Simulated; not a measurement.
# Al2O3 (Corundum): what the settings do to the optical spectrum, part 2 of 2

How far do the settings move the optical read-outs of Al2O3 (Corundum)?

DFT, PBE, plane-wave PAW, default files, scalar-relativistic, independent-particle optical response without local fields.

So far. Step 5 (Scissors of 1.2 eV): ε∞ goes from 3.31 to 3.12, the least direct gap goes from 6.22 to 7.42 eV, the onset goes from 6.24 to 7.43 eV and the main peak goes from 11.2 to 12.4 eV, at about the same cost.

## (6) Scissors of 1.6 eV (continued)

The runs together, line E ∥ x or y. The Im ε, E ∥ x or y by photon energy; read off at these points:

```tsv
photon energy (eV)	base run	scissors of 1.6 eV
6.000	1.1e-5	0
6.250	0.0792	0
6.500	0.380	0
6.750	0.500	0
7.000	0.594	0
7.250	0.676	0
7.500	0.749	0
7.750	0.845	0.00784
8.000	0.931	0.293
8.250	1.01	0.462
8.500	1.09	0.559
8.750	1.18	0.646
9.000	1.29	0.720
9.250	1.44	0.808
9.500	1.69	0.899
9.750	2.74	0.978
10.000	2.89	1.06
10.250	2.84	1.15
10.500	4.09	1.25
10.750	4.74	1.37
11.000	5.25	1.57
11.250	6.20	2.23
11.500	5.95	2.91
11.750	4.93	2.83
12.000	5.00	3.52
12.250	5.42	4.53
12.300	5.54	4.65
12.500	5.30	4.98
12.750	4.68	6.03
12.850	4.62	6.20
13.000	4.33	6.08
13.250	3.73	5.35
13.500	3.64	4.62
13.750	3.74	5.22
14.000	3.70	5.46
```

ε∞ goes from 3.31 to 3.06, the least direct gap goes from 6.22 to 7.82 eV, the onset goes from 6.24 to 7.82 eV and the main peak goes from 11.2 to 12.8 eV, at about the same cost.

## (7) Scissors of 2 eV

Contents of input.yaml:

```yaml
crystal:
  lattice:
    - [2.38025, 1.3742379782, 4.3318666667]
    - [-2.38025, 1.3742379782, 4.3318666667]
    - [0.0, -2.7484759565, 4.3318666667]
  atoms:
    - { symbol: Al, position: [0.85216, 0.85216, 0.85216] }
    - { symbol: Al, position: [0.64784, 0.64784, 0.64784] }
    - { symbol: Al, position: [0.14784, 0.14784, 0.14784] }
    - { symbol: Al, position: [0.35216, 0.35216, 0.35216] }
    - { symbol: O, position: [0.05668, 0.75, 0.44332] }
    - { symbol: O, position: [0.75, 0.44332, 0.05668] }
    - { symbol: O, position: [0.44332, 0.05668, 0.75] }
    - { symbol: O, position: [0.94332, 0.25, 0.55668] }
    - { symbol: O, position: [0.25, 0.55668, 0.94332] }
    - { symbol: O, position: [0.55668, 0.94332, 0.25] }
kpoints:
  mp_grid: { grid: [6, 6, 6] }
scf:
  occupations: { method: fixed }
hamiltonian:
  xc: pbe
  pseudopotentials: { kind: paw }
output:
  optics:
    e_range: [0, 14]
    de: 0.05
    sigma: 0.1
    scissors: 2.0
    nscf_kmesh: { grid: [6, 6, 6] }
    bands: { spectra_wanted_up_to: 14 }
```

Launch:

```bash
$ dft run input.yaml --threads 4 --pin off --max-ram 8192MiB --backend cpu --events-out ev --progress --plain --runs-dir out
```

Numbers of over 12 decimals in the logs are rounded to 6 here.

Log:

```text
[...]
Crystal: 10 atoms, lattice volume = 85.018 Å³
Basis set: ecut = 420 eV, 1653 PW (Γ)
Bands: 34, of which v1, the nominal top of the filled ones, is band 24 counted from 1 (23 counted from 0)
[...]
k-points: 32 of 216
[...]
SCF 1 converged in 8 iterations: F = -5569.550902 eV  dr2 = 5.79e-13
[...]
SCF converged after 8 iterations
Free energy (F): -5569.550902 eV
[...]
Fermi energy:    7.750942 eV
[...]
(head of the table of spectra)
# eps_inf(xx yy zz) = 3.023060 3.023060 2.989096
# eps_inf_bands = all
# eps_inf_summed_bands(xx yy zz) = 2.863810 2.863810 2.823896
# eps_inf_completed(xx yy zz) = 3.023060 3.023060 2.989096
# k_sum = mesh_cells
# eps2_relative_error = 0.0013
# eps_inf_relative_error = 0.0058
# f_sum_n_eff(xx yy zz) = 26.132369 26.132369 25.760423 of n_electrons = 48.000000
# f_sum_n_eff_momentum_only(xx yy zz) = 27.517250 27.517250 27.285204
# n_bands = 50
# n_bands_set_by = photon_energy
# valid_up_to_ev = 22.015427
# evaluated_top_ev = 44.050000
# all_electron_strengths = true
# band_completion = completed
# lanczos_steps = 7
# wanted_up_to_ev = 14.000000
# change_inside_cells = 0.0003 (estimated)
```

Wall time 26 s (4 threads of Intel Xeon at 2.70GHz, shared host); peak memory 1 GiB; 99 s of CPU time.

Read-outs, printed or worked out from the files:

```
electronic dielectric constant ε∞, mean over x, y and z (by symmetry where fewer were run) : 3.012
absorption onset, first axis (α over 10⁴ cm⁻¹, or the direct gap if that lies higher)      : 8.220 eV
main peak of Im epsilon, first axis                                                        : 13.24 eV
least direct gap on the mesh                                                               : 8.217 eV
bands summed                                                                               : 50
spectra valid up to                                                                        : 22.02 eV
program's estimate of the k-sum error in Im epsilon                                        : 0.13 %
electrons in the f-sum                                                                     : 26.13
```

The Im ε, E ∥ x or y has structure finer than the step of the table below, so its rows give means over 0.5 eV, whole bins alone (the curve runs from 0 to 14 eV). Peaks (eV: height): base run 11.25: 6.20, 12.30: 5.54; scissors of 2 eV 13.25: 6.20.

The runs together, line E ∥ x or y. Table of Im ε, E ∥ x or y by photon energy; means over each step:

```tsv
photon energy (eV)	base run	scissors of 2 eV
5.5	0	0
6.0	0.00790	0
6.5	0.348	0
7.0	0.593	0
7.5	0.755	0
8.0	0.930	0.00789
8.5	1.09	0.347
9.0	1.30	0.593
9.5	1.85	0.755
10.0	2.87	0.930
10.5	3.92	1.09
11.0	5.40	1.30
11.5	5.77	1.85
12.0	4.98	2.87
12.5	5.20	3.92
13.0	4.27	5.40
13.5	3.67	5.77
```

ε∞ goes from 3.31 to 3.01, the least direct gap goes from 6.22 to 8.22 eV and the onset goes from 6.24 to 8.22 eV, at about the same cost.

## (8) The ladder

Times are for 4 threads of Intel Xeon at 2.70GHz, shared host. The runs compared:

```tsv
no.	run	least direct gap on the mesh (eV)	absorption onset, first axis (α over 10⁴ cm⁻¹, or the direct gap if that lies higher) (eV)	electronic dielectric constant ε∞, mean over x, y and z (by symmetry where fewer were run)	time	memory (GiB)
1	spectrum	6.217	6.238	3.311	30 s	1.1
2	scissors of 0.4 eV	6.617	6.633	3.244	29 s	1.1
3	scissors of 0.8 eV	7.017	7.030	3.180	30 s	1.1
4	scissors of 1.2 eV	7.417	7.426	3.121	29 s	1.1
5	scissors of 1.6 eV	7.817	7.823	3.065	28 s	1.1
6	scissors of 2 eV	8.217	8.220	3.012	26 s	1.0
```

## (9) Outcome

- electronic dielectric constant ε∞, mean over x, y and z (by symmetry where fewer were run) (independent particles): 3.31
- absorption onset, first axis (α over 10⁴ cm⁻¹, or the direct gap if that lies higher): 6.24 eV
- main peak of Im epsilon, first axis: 11.2 eV

What this shows: ε∞ moves most in “scissors of 2 eV” (-9 %), “scissors of 1.6 eV” (-7 %) and “scissors of 1.2 eV” (-6 %). The absorption coefficient passes 10⁴ cm⁻¹ at 6.24 eV, in the ultraviolet, so the visible is passed. Across the runs of step 8 the least direct gap on the mesh runs from 6.22 eV (spectrum) to 8.22 eV (scissors of 2 eV). Excitons and phonon-assisted transitions are missing, and so are local fields; PBE gaps are as a rule too small, which pulls the onset down and ε∞ up. In the base run ε includes the program's bounded estimate of what the bands above those summed add.

Computed beside measured:

```
                     quantity  measured  PBE, no local fields
refractive index (at 2000 nm)      1.75         1.83 (+4.3 %)
```

Measured values from arxiv:1802.06737 (2018).

Verdict: The refractive index is off by +4.3 %: good agreement. No cell relaxation is part of this session.

[Logs are printed without paths, hosts, clocks, repeated set-up lines and the standing remarks that a program may print on its own settings, such as how far it seeks lower states.]

[Hosts, paths, dates, database ids (printed as entryN), source tags and the programs' standing remarks are cut or masked in the printed files.]
